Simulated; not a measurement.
# AlRu (Pm-3m): in-plane stress against strain, fitted and tested on a withheld row

System: AlRu (Pm-3m), 1 Al and 1 Ru in the cell. From the study “AlRu (Pm-3m): modes against biaxial strain in the (111) plane”.

Method: DFT PBEsol, scalar-relativistic, plane waves, PAW; PAW set soft_1. Settings shared by all rows: cutoff 420 eV. The runs are without spin polarisation, although the cell has an odd electron count. The PAW files were made for PBE; the program adapts parts of them to the functional of the run, but their partial waves stay those of PBE, an approximation that was not tested in this session. Only the zone centre was solved, so an instability at another wavevector cannot show here.

Stress is positive in compression; energies are extrapolated to zero smearing, and E0 is that at rest; the edges not held and the atoms are relaxed in each cell; all runs use 16×16×16 k points and Methfessel-Paxton smearing of 0.2 eV.

Computed values, one withheld:

```tsv
strain (%)	in-plane stress (GPa)
-4	19.84
-3	14.56
-2	?
-1	4.60
0	0.00
1	-4.32
2	-8.36
3	-12.10
4	-15.54
```

Q: Choose a law, fit it, and give the withheld in-plane stress (strain = -2 %).

**Law.** Hooke's law makes the stress proportional to the strain at first, and higher-order elasticity bends the line, so a cubic is fitted; stress is positive in compression. In symbols, σ = c0 + c1 x + c2 x² + c3 x³, x in %, with in-plane stress in GPa.

**Fit.** Least squares on 8 rows gives c0 = 0.008711, c1 = -4.4659, c2 = 0.1343 and c3 = 0.0026858.

```tsv
strain (%)	computed	fit	computed − fit
-4	19.84	19.849	-0.009
-3	14.56	14.543	0.017
-1	4.60	4.606	-0.006
0	0.00	0.009	-0.009
1	-4.32	-4.320	0.000
2	-8.36	-8.364	0.004
3	-12.10	-12.108	0.008
4	-15.54	-15.534	-0.006
```

The slope at zero strain gives a biaxial modulus of −100 c1 = 447 GPa in the (111) plane.

**Prediction.** At strain = -2 % the law predicts 9.456 GPa. The computed value is 9.46 GPa, within one unit of its last digit of the prediction. The row lies between fitted rows, so this is an interpolation. The miss is of the size of the rounding of the printed values.

Wall times in the study that this comes from, which may hold more runs than are used here (PBEsol, AlRu, 2 atoms, cutoff 420 eV), all on 4 threads of Arm Neoverse V1, shared host:

| run | k-mesh | runs | wall time |
| --- | --- | --- | --- |
| cell relaxation | 14×14×14 | 1 | 3.2 s |
| cell relaxation | 16×16×16 | 9 | 3.6 to 13 s each |
| DFPT phonons | 16×16×16 | 9 | 9.5 to 29 s each |

[Logs are printed without paths, hosts, clocks, repeated set-up lines and the standing remarks that a program may print on its own settings, such as how far it seeks lower states.]

[Hosts, paths, dates, database ids (printed as entryN), source tags and the programs' standing remarks are cut or masked in the printed files.]
